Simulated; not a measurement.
**CsBr (Pm-3m): converging a phonon calculation**

Aim: how dense must the meshes and how high the cutoff be for the phonons of CsBr (Pm-3m)?

Calculated with an electronic-structure code; DFT PBE, scalar-relativistic, plane waves, PAW.

The database entry behind the starting cell differs from later determinations by our own check (0.1 to 0.3 % short, probably kX units), so it need not match the best structure at ambient conditions.

### 1. The structure

The structure is cubic, space group Pm-3m (No. 221). Conventional cell: a = 4.389 Å, b = 4.389 Å, c = 4.389 Å, α = 90.00°, β = 90.00°, γ = 90.00°. Nearest to Cs lie 8 Br at 3.80 Å. Nearest to Br lie 8 Cs at 3.80 Å. Farther neighbours and most contacts between anions are not listed.

Structure file:

```cif
data_structure
_symmetry_space_group_name_H-M 'Pm-3m'
_symmetry_Int_Tables_number 221
_cell_length_a 4.3893
_cell_length_b 4.3893
_cell_length_c 4.3893
_cell_angle_alpha 90.000
_cell_angle_beta 90.000
_cell_angle_gamma 90.000
_cell_volume 84.56
loop_
_atom_site_label
_atom_site_type_symbol
_atom_site_symmetry_multiplicity
_atom_site_Wyckoff_symbol
_atom_site_fract_x
_atom_site_fract_y
_atom_site_fract_z
_atom_site_occupancy
Cs1 Cs 1 a 0.00000 0.00000 0.00000 1
Br1 Br 1 b 0.50000 0.50000 0.50000 1
```

### 2. Relaxing to small forces for the phonons

Phonons need a cell at rest on their own settings, so the relaxation is repeated with tight tolerances on forces and stress, using the mesh and the filling of the phonon run that follows.

Input file input.yaml:

```yaml
crystal:
  lattice:
    - [4.3893102035, 0.0, 0.0]
    - [0.0, 4.3893102035, 0.0]
    - [0.0, 0.0, 4.3893102035]
  atoms:
    - { symbol: Cs, position: [0.0, 0.0, 0.0] }
    - { symbol: Br, position: [0.5, 0.5, 0.5] }
kpoints:
  mp_grid: { grid: [8, 8, 8] }
hamiltonian:
  xc: pbe
scf:
  occupations: { method: fixed }
output:
  forces: true
  stress: true
  eigenvalues: true
relax:
  adjacent_minimum: "off"
  f_tol: 0.001
  max_steps: 60
  cell: { stress_tol: 0.01 }
```

Started as:

```console
> dft run input.yaml --threads 4 --pin off --max-ram 7168MiB --backend cpu --events-out ev --progress --plain --runs-dir out
```

Numbers of over 12 decimals in the logs are rounded to 6 here.

What it wrote:

```text
Engine: dft, aarch64-unknown-linux-gnu
Pseudopotentials: kind: paw
Pseudopotential: Cs, paw, valence charge 9, recommended cutoff 420 eV (normal), Cs.paw
Pseudopotential: Br, paw, valence charge 7, recommended cutoff 420 eV (normal), Br.paw
Functional definition: PBE
  parameter kappa = 0.804
  parameter beta = 0.066725
  exchange = pbe_x(kappa = kappa, mu = beta*pi^2/3)
[...]
--- Relaxed structure (1 steps of the walk, 1 accepted, 1 SCFs on fresh bases) ---
  F+E_penalty+E_count = -8457.48281094 eV   max|allowed force component| = 8.135e-31 eV/Å   (the final SCF, on the basis selected at the relaxed cell)
  cell:  # Å, volume = 84.5646 Å³
    - [4.3893102035, 0.0, 0.0]
    - [0.0, 4.3893102035, 0.0]
    - [0.0, 0.0, 4.3893102035]
  atoms:
    - { symbol: Cs, position: [0.0, 0.0, 0.0] }
    - { symbol: Br, position: [0.5, 0.5, 0.5] }
[key lines of the parts left out:]
SCF converged after 6 iterations
Free energy (F): -8457.482811 eV
Fermi energy:    2.533527 eV
P = ⅓ Tr σ = 0.0042 GPa (0.042 kbar)
```

Wall time 1.6 s (4 threads of Arm Neoverse V1, shared host); peak memory 0.37 GiB; 5.6 s of CPU time.

Little changed from the start: no atom moved by 0.005 Å and no cell edge by 0.1 %.

This step gave:

| Quantity | Value |
| --- | --- |
| pressure | 0.004228 GPa |
| gap on the k-mesh | 4.255 eV |
| volume per atom | 42.28 Å³ |
| direct gap on mesh | 4.275 eV |

The forces vanish by symmetry and the pressure is 0.004 GPa, within the tolerances set. The cell now holds 42.28 Å³/atom.

### 3. The dispersion

Stability and thermal properties need the whole zone. Linear response on a 4×4×4 q mesh gives force constants as far as a supercell of that size would, and the tensors from the zone-centre run are typed in so that the long-range dipole term is interpolated apart.

input.yaml, the sections that differ from step 2:

```yaml
output:
  eigenvalues: true
phonons:
  method: dfpt
  qmesh: [4, 4, 4]
  temperatures: { t_max: 1000, t_step: 50 }
  qpath:
    path:
      - [[0.0, 0.0, 0.0], [0.0, 0.5, 0.0], [0.5, 0.5, 0.0], [0.0, 0.0, 0.0], [0.5, 0.5, 0.5], [0.0, 0.5, 0.0]]
      - [[0.5, 0.5, 0.5], [0.5, 0.5, 0.0]]
    npoints: 10
  non_analytic_term:
    high_frequency_dielectric_tensor: [[2.9326, 0.0, 0.0], [0.0, 2.9326, 0.0], [0.0, 0.0, 2.9326]]
    born_effective_charges:
      - { species: Cs, tensor: [[1.3183, 0.0, 0.0], [0.0, 1.3183, 0.0], [0.0, 0.0, 1.3183]] }
      - { species: Br, tensor: [[-1.3183, 0.0, 0.0], [0.0, -1.3183, 0.0], [0.0, 0.0, -1.3183]] }
    source: "zone-centre run at this cell"
# crystal, kpoints, hamiltonian, scf: as in step 2
# relax: removed
```

What it wrote:

```text
[...]
Crystal: 2 atoms, lattice volume = 84.565 Å³
Basis set: ecut = 420 eV, 1647 PW (Γ), exchange–correlation on 60×60×60 points (8 copies of the dense FFT grid, shifted against one another)
Bands: 12, of which v1, the nominal top of the filled ones, is band 8 counted from 1 (7 counted from 0)
Symmetry: 48 space group operations
k-points: 35 of 512
[...]
SCF iter   1: F=—  HF=-8457.482243 eV  |F-HF|=—  |Δ(HF+E_count)|=         —  Δρ=3.20e-4  dr2=9.32e-5  ethr=1.77e-3  ⟨swp⟩=6.3  Hψ=2436  notcnv=0  defer=59
[...]
SCF iter   8: F=-8457.482811 eV  HF=-8457.482811 eV  |F-HF|=0.00e0  |Δ(HF+E_count)|=  3.73e-10  Δρ=2.94e-8  dr2=1.17e-12  ethr=1.00e-12  ⟨swp⟩=7.9  Hψ=3275  notcnv=0
SCF 1 converged in 8 iterations: F = -8457.482811 eV  dr2 = 1.17e-12
[...]
NSCF: frozen V_eff on 35 k-points
[...]
DFPT response loops at q = (0, 0, 0) (fractional): preconditioner auto → none (the input reference at scf.mixing.eps_inf says where Resta's filter doesn't serve); β = 0.50; Broyden in place of MSR1
[...]
SCF converged after 8 iterations
Free energy (F): -8457.482811 eV
[...]
Internal energy: -8457.482811 eV  (E = F + TS)
E sigma→0 (E₀):  -8457.482811 eV
Fermi energy:    2.533528 eV
[...]
--- Band table (eV; the first three rows and the last of 35) ---
  k-point 0: bands = [... 4 lower, -3.9677, 2.5129, 2.5129, 2.5129, 6.7884, 7.5105, 7.5105, 11.4336]
  k-point 1: bands = [... 4 lower, -3.9562, 2.2940, 2.4912, 2.4912, 7.1437, 7.6034, 7.8219, 11.3319]
  k-point 2: bands = [... 4 lower, -3.9279, 1.8510, 2.4376, 2.4376, 7.8663, 7.9993, 8.6230, 11.1764]
  k-point 34: bands = [... 4 lower, -4.3060, 1.5102, 1.5102, 1.5102, 10.5313, 10.5313, 10.5313, 11.3417]
--- Phonons (Γ-DFPT): 2 representative perturbations + reference (Σ response iterations 6) ---
  ASR residual: 5.156e-4 → 0.000e0 eV/Å²; symmetrization residual: 1.245e-5 eV/Å²
  ASR residual per site (eV/Å²): 5.16e-4 1.10e-5
  Γ frequencies (cm⁻¹): 0.00 0.00 0.00 55.04 55.04 55.04
--- Phonons (arbitrary-q DFPT): 10 irreducible q on the 4×4×4 mesh ---
  q = [0.0000, 0.0000, 0.0000] (star 1, of the zone-centre solve; hermiticity 4.48e-5, symmetrization 1.46e-12): -0.00 -0.00 -0.00 55.04 55.04 55.04
  q = [0.0000, 0.0000, 0.2500] (star 6, 4 solved perturbations in 640 linear systems a pass and spin channel, the states on 200 of 512 k-point pairs; hermiticity 7.80e-6, symmetrization 3.14e-13): 19.08 19.08 44.89 51.40 51.40 95.40
[...]
q = [0.0000, 0.2500, -0.5000] (star 12, 6 solved perturbations on 200 of 512 k-point pairs; hermiticity 7.20e-6, symmetrization 6.41e-14): 28.22 42.70 43.36 56.75 63.26 76.63
[...]
sum rule: each row above includes the acoustic sum rule's correction from the zone centre's row sums; it moved no ω² by more than (1.03 cm⁻¹)²
  mesh force constants: q→R imaginary residual 1.10e-18; ASR residual 5.156e-4 → 0.000e0 eV/Å²; symmetrization residual 1.110e-15 eV/Å²
  interpolated dispersion: 63 rows × 6 modes
  density of states and harmonic sums: on the 16×16×16 q-mesh, interpolated from the force constants of a 4×4×4 supercell (with the dipole–dipole term of supplied tensors)
  largest difference from the sums on the solved wave vectors: F 1.40e-2 eV, S 1.80e-5 and C_V 3.97e-6 eV/K
  zero-point energy: 0.019400 eV/cell   skipped modes (ω ≤ 0): 3   left out of the sums: 1.22e-4 of the cell's modes: C_V's classical limit lies that fraction below 3 k_B per atom; for a crystal, a wire or a layer, F and S can be off by more, and a phonons.interpolated_qmesh denser along its periods is the remedy for the sampling
```

Run time: 1.9 min. Hardware: 4 threads; peak memory 1 GiB.

In the SCF lines HF is the Harris–Foulkes energy and dr2 the Hartree energy of the density residual, in eV; the loop may stop once dr2 is under the threshold and the program's other checks hold. Hψ counts applications of the Hamiltonian.

Numbers from this step:

```
sum-rule residual before enforcement                    : 5.16e-4 eV/Å²
lowest frequency on the path                            : 0 cm⁻¹
point group                                             : m-3m
highest frequency on the path or at a solved wavevector : 99.7 cm⁻¹
mean frequency                                          : 52.2 cm⁻¹
Debye temperature (second moment)                       : 102 K
logarithmic mean frequency                              : 49.2 cm⁻¹
highest optical mode at the zone centre (no LO-TO term) : 55.04 cm⁻¹
lowest optical zone-centre mode                         : 55.04 cm⁻¹
lowest mode on the q mesh (acoustic modes at Γ apart)   : 19.08 cm⁻¹
zero-point energy per atom                              : 9.7 meV
heat capacity at 300 K                                  : 24.80 J/(mol atoms K)
vibrational entropy at 300 K                            : 61.02 J/(mol atoms K)
```

Frequencies (cm⁻¹) solved at each irreducible wavevector; negative means imaginary. Frequencies by wavevector, by row:

```tsv
q in reciprocal lattice units	star	mode 1	mode 2	mode 3	mode 4	mode 5	mode 6
0 0 0	1	0	0	0	55	55	55
0 0 0.25	6	19.1	19.1	44.9	51.4	51.4	95.4
0 0 -0.5	3	30.2	30.2	45.5	45.5	70.9	84.9
0 0.25 0.25	12	22.9	37	47.8	49.7	62.6	82
0 0.25 -0.5	12	28.2	42.7	43.4	56.8	63.3	76.6
0 -0.5 -0.5	3	26.1	39.6	49.9	49.9	69.3	69.3
0.25 0.25 0.25	8	39.3	39.3	49	60.6	60.6	72.6
0.25 0.25 -0.5	12	41.9	42.5	54.4	58.3	59.5	72.2
0.25 -0.5 -0.5	6	41.1	50.5	50.5	57.3	68.6	68.6
-0.5 -0.5 -0.5	1	51.1	51.1	51.1	68	68	68
```

Interpolated from a 4×4×4 q mesh, with the LO-TO term (at Γ the limit along the path; where Γ stands inside the path, tables give the limit on arrival). The phonon branches at the labelled points (cm⁻¹):

```tsv
point	branch 1	branch 2	branch 3	branch 4	branch 5	branch 6
Γ	0	0	0	55	55	100
halfway	19	19	45	51	51	95
X	30	30	46	46	71	85
halfway	28	43	43	57	63	77
M	26	40	50	50	69	69
halfway	23	37	48	50	63	82
Γ	0	0	0	55	55	100
halfway	39	39	49	61	61	73
R	51	51	51	68	68	68
halfway	42	42	54	58	60	72
X	30	30	46	46	71	85
jump to R	51	51	51	68	68	68
halfway	41	50	50	57	69	69
M	26	40	50	50	69	69
```

The phonon branches as a text plot (rows in cm⁻¹):

```
     98 |***                    ****
     93 |   **                 *    *
     89 |     *               *      **
     85 |      ***                                      **
     81 |         **         *         *               *
     77 |                  **                        **
     73 |       *   **    *             *           *    *
     69 |      * **   *****              ** ********   ** *******
     64 |          ***     ***           ***     **   *    *
     60 |     *               **       **          ***      *
     56 |**        **     ***   *******             **       *
     52 |  ***    *  *****    ***        *********** **   *******
     48 |     ** *  *** **   *          *  **    **    **  *  *
     44 |   *   *****     *** *        * **        **    *  *  *
     39 |          * *****              *            *       *  *
     35 |         *          * *     ***              **      *
     31 |      ****           *                        ***     *
     27 |  *  *    **********       ***                         *
     23 |    *               * **
     19 | * *                 * *   *
     15 |                      *   *
     10 |* *                    ** *
      6 | *                      *
      2 |*                        *
         Γ      X      M          Γ            R        X|R     M
```

Symmetry leaves 10 wavevectors to solve. The lowest mode among them, the acoustic zeros apart, lies at q = (0, 0, 0.25) and is real, 19.1 cm⁻¹.

### 4. Another q mesh, q mesh 2×2×2

The q mesh is changed to 2×2×2, to see how far the force constants must reach.

Changes to input.yaml since step 3:

```diff
@@ -18,3 +18,3 @@
   method: dfpt
-  qmesh: [4, 4, 4]
+  qmesh: [2, 2, 2]
   temperatures: { t_max: 1000, t_step: 50 }
```

What it wrote:

```text
[...]
Crystal: 2 atoms, lattice volume = 84.565 Å³
Basis set: ecut = 420 eV, 1647 PW (Γ), exchange–correlation on 60×60×60 points (8 copies of the dense FFT grid, shifted against one another)
Bands: 12, of which v1, the nominal top of the filled ones, is band 8 counted from 1 (7 counted from 0)
Symmetry: 48 space group operations
k-points: 35 of 512
[...]
SCF iter   1: F=—  HF=-8457.482243 eV  |F-HF|=—  |Δ(HF+E_count)|=         —  Δρ=3.20e-4  dr2=9.32e-5  ethr=1.77e-3  ⟨swp⟩=6.3  Hψ=2436  notcnv=0  defer=59
[...]
SCF iter   8: F=-8457.482811 eV  HF=-8457.482811 eV  |F-HF|=0.00e0  |Δ(HF+E_count)|=  3.73e-10  Δρ=2.94e-8  dr2=1.17e-12  ethr=1.00e-12  ⟨swp⟩=7.9  Hψ=3275  notcnv=0
SCF 1 converged in 8 iterations: F = -8457.482811 eV  dr2 = 1.17e-12
[...]
SCF converged after 8 iterations
Free energy (F): -8457.482811 eV
[...]
Internal energy: -8457.482811 eV  (E = F + TS)
E sigma→0 (E₀):  -8457.482811 eV
Fermi energy:    2.533528 eV
[...]
--- Band table (eV; the first three rows and the last of 35) ---
  k-point 0: bands = [... 4 lower, -3.9677, 2.5129, 2.5129, 2.5129, 6.7884, 7.5105, 7.5105, 11.4336]
  k-point 1: bands = [... 4 lower, -3.9562, 2.2940, 2.4912, 2.4912, 7.1437, 7.6034, 7.8219, 11.3319]
  k-point 2: bands = [... 4 lower, -3.9279, 1.8510, 2.4376, 2.4376, 7.8663, 7.9993, 8.6230, 11.1764]
  k-point 34: bands = [... 4 lower, -4.3060, 1.5102, 1.5102, 1.5102, 10.5313, 10.5313, 10.5313, 11.3417]
[...]
ASR residual: 5.156e-4 → 0.000e0 eV/Å²; symmetrization residual: 1.245e-5 eV/Å²
  ASR residual per site (eV/Å²): 5.16e-4 1.10e-5
  Γ frequencies (cm⁻¹): 0.00 0.00 0.00 55.04 55.04 55.04
--- Phonons (arbitrary-q DFPT): 4 irreducible q on the 2×2×2 mesh ---
[...]
interpolated dispersion: 63 rows × 6 modes
[...]
```

The job ended after 24 s (4 threads; peak memory 0.65 GiB; 91 s of CPU time).

Numbers from this step:

| Quantity | Value |
| --- | --- |
| mean frequency | 51.9 cm⁻¹ |
| Debye temperature (second moment) | 101 K |
| logarithmic mean frequency | 48.9 cm⁻¹ |
| lowest mode on the q mesh (acoustic modes at Γ apart) | 26.13 cm⁻¹ |
| zero-point energy per atom | 9.65 meV |
| vibrational entropy at 300 K | 61.18 J/(mol atoms K) |

Frequencies (cm⁻¹) solved at each irreducible wavevector; negative means imaginary. Frequencies by wavevector, by row:

```tsv
q in reciprocal lattice units	star	mode 1	mode 2	mode 3	mode 4	mode 5	mode 6
0 0 0	1	0	0	0	55	55	55
0 0 -0.5	3	30.2	30.2	45.5	45.5	70.9	84.9
0 -0.5 -0.5	3	26.1	39.6	49.9	49.9	69.3	69.3
-0.5 -0.5 -0.5	1	51.1	51.1	51.1	68	68	68
```

Interpolated from a 2×2×2 q mesh, rough between the solved points, with the LO-TO term (at Γ the limit along the path; where Γ stands inside the path, tables give the limit on arrival). The phonon branches at the labelled points (cm⁻¹):

```tsv
point	branch 1	branch 2	branch 3	branch 4	branch 5	branch 6
Γ	0	0	0	55	55	100
halfway	19	19	44	52	52	96
X	30	30	46	46	71	85
halfway	28	43	44	56	64	76
M	26	40	50	50	69	69
halfway	23	36	48	49	64	82
Γ	0	0	0	55	55	100
halfway	37	37	51	60	60	73
R	51	51	51	68	68	68
halfway	40	44	54	54	62	72
X	30	30	46	46	71	85
jump to R	51	51	51	68	68	68
halfway	41	50	50	56	69	69
M	26	40	50	50	69	69
```

The phonon branches as a text plot (rows in cm⁻¹):

```
     98 |****                   ****
     93 |    *                 *    *
     89 |     *               *      **
     85 |      ***                                      **
     81 |         *          *         *               *
     77 |          *       **                         *
     73 |       *   **    *             *           **   *
     69 |      * **   *****              ***********   ** *******
     64 |          ***     ***             **    ***  *    *
     60 |     *               **       ****       ****      *
     56 |**        **    **     *******             **       *
     52 |  ***    *  ****  ** ***       ************ **   *******
     48 |     ** *  *** **   *             **    **   ***  *  *
     44 |   *   *****     *** *        * **        **    *  *  *
     39 |          * ***** **                       ***      *  *
     35 |         *          *       ** *            ***
     31 |      ****           **       *               ***    **
     27 |  *  *    **********       ***                         *
     23 |    *               * **
     19 | * *                 *     *
     15 |                      **  *
     10 |* *                    ** *
      6 | *                      *
      2 |*                        *
         Γ      X      M          Γ            R        X|R     M
```

The mean frequency is 51.9 cm⁻¹, -0.3 cm⁻¹ against the base run.

On this path the spectrum ends at 99.7 cm⁻¹ (at Γ). No branch goes imaginary on this path.

### 5. Another q mesh, k-mesh 9×9×9, q mesh 3×3×3

The q mesh is changed to 3×3×3, to see how far the force constants must reach; the k mesh is 9×9×9, against 8×8×8 in the base run, so that the q mesh divides it.

Changes to input.yaml since step 4:

```diff
@@ -9,3 +9,3 @@
 kpoints:
-  mp_grid: { grid: [8, 8, 8] }
+  mp_grid: { grid: [9, 9, 9] }
 hamiltonian:
@@ -18,3 +18,3 @@
   method: dfpt
-  qmesh: [2, 2, 2]
+  qmesh: [3, 3, 3]
   temperatures: { t_max: 1000, t_step: 50 }
```

What it wrote:

```text
[...]
Crystal: 2 atoms, lattice volume = 84.565 Å³
Basis set: ecut = 420 eV, 1647 PW (Γ), exchange–correlation on 60×60×60 points (8 copies of the dense FFT grid, shifted against one another)
Bands: 12, of which v1, the nominal top of the filled ones, is band 8 counted from 1 (7 counted from 0)
Symmetry: 48 space group operations
k-points: 35 of 729
[...]
k-point 34: bands = [... 4 lower, -4.2985, 1.5456, 1.5456, 1.5921, 10.1113, 10.4402, 10.4402, 11.2351]
[...]
ASR residual: 5.688e-4 → 0.000e0 eV/Å²; symmetrization residual: 4.987e-6 eV/Å²
  ASR residual per site (eV/Å²): 5.69e-4 1.54e-4
  Γ frequencies (cm⁻¹): 0.00 0.00 0.00 55.04 55.04 55.04
--- Phonons (arbitrary-q DFPT): 4 irreducible q on the 3×3×3 mesh ---
[...]
interpolated dispersion: 63 rows × 6 modes
[...]
[key lines of the parts left out:]
SCF converged after 8 iterations
Free energy (F): -8457.482811 eV
Fermi energy:    2.522705 eV
```

It took 56 s on 4 threads; peak memory 1.2 GiB; 3.6 min of CPU time.

The mean frequency is 52.1 cm⁻¹, -0.1 cm⁻¹ against the base run, whose k mesh differs too.

### 6. Another q mesh, k-mesh 12×12×12, q mesh 6×6×6

The q mesh is changed to 6×6×6, to see how far the force constants must reach; the k mesh is 12×12×12, against 8×8×8 in the base run, so that the q mesh divides it.

Changes to input.yaml since step 5:

```diff
@@ -9,3 +9,3 @@
 kpoints:
-  mp_grid: { grid: [9, 9, 9] }
+  mp_grid: { grid: [12, 12, 12] }
 hamiltonian:
@@ -18,3 +18,3 @@
   method: dfpt
-  qmesh: [3, 3, 3]
+  qmesh: [6, 6, 6]
   temperatures: { t_max: 1000, t_step: 50 }
```

What it wrote:

```text
[...]
Crystal: 2 atoms, lattice volume = 84.565 Å³
Basis set: ecut = 420 eV, 1647 PW (Γ), exchange–correlation on 60×60×60 points (8 copies of the dense FFT grid, shifted against one another)
Bands: 12, of which v1, the nominal top of the filled ones, is band 8 counted from 1 (7 counted from 0)
Symmetry: 48 space group operations
k-points: 84 of 1728
[...]
k-point 83: bands = [... 4 lower, -4.3060, 1.5102, 1.5102, 1.5102, 10.5313, 10.5313, 10.5313, 11.3417]
[...]
ASR residual: 5.525e-4 → 0.000e0 eV/Å²; symmetrization residual: 9.549e-6 eV/Å²
  ASR residual per site (eV/Å²): 5.52e-4 2.74e-5
  Γ frequencies (cm⁻¹): 0.00 0.00 0.00 55.04 55.04 55.04
--- Phonons (arbitrary-q DFPT): 20 irreducible q on the 6×6×6 mesh ---
[...]
interpolated dispersion: 63 rows × 6 modes
[...]
[key lines of the parts left out:]
SCF converged after 9 iterations
Free energy (F): -8457.482811 eV
Fermi energy:    2.533527 eV
```

Run time: 17 min. Hardware: 4 threads; peak memory 3.8 GiB.

The mean frequency is 52.2 cm⁻¹, +0.0 cm⁻¹ against the base run, whose k mesh differs too.

(Continued in part 2 of 3.)

[Logs are printed without paths, hosts, clocks, repeated set-up lines and the standing remarks that a program may print on its own settings, such as how far it seeks lower states.]

[Hosts, paths, dates, database ids (printed as entryN), source tags and the programs' standing remarks are cut or masked in the printed files.]
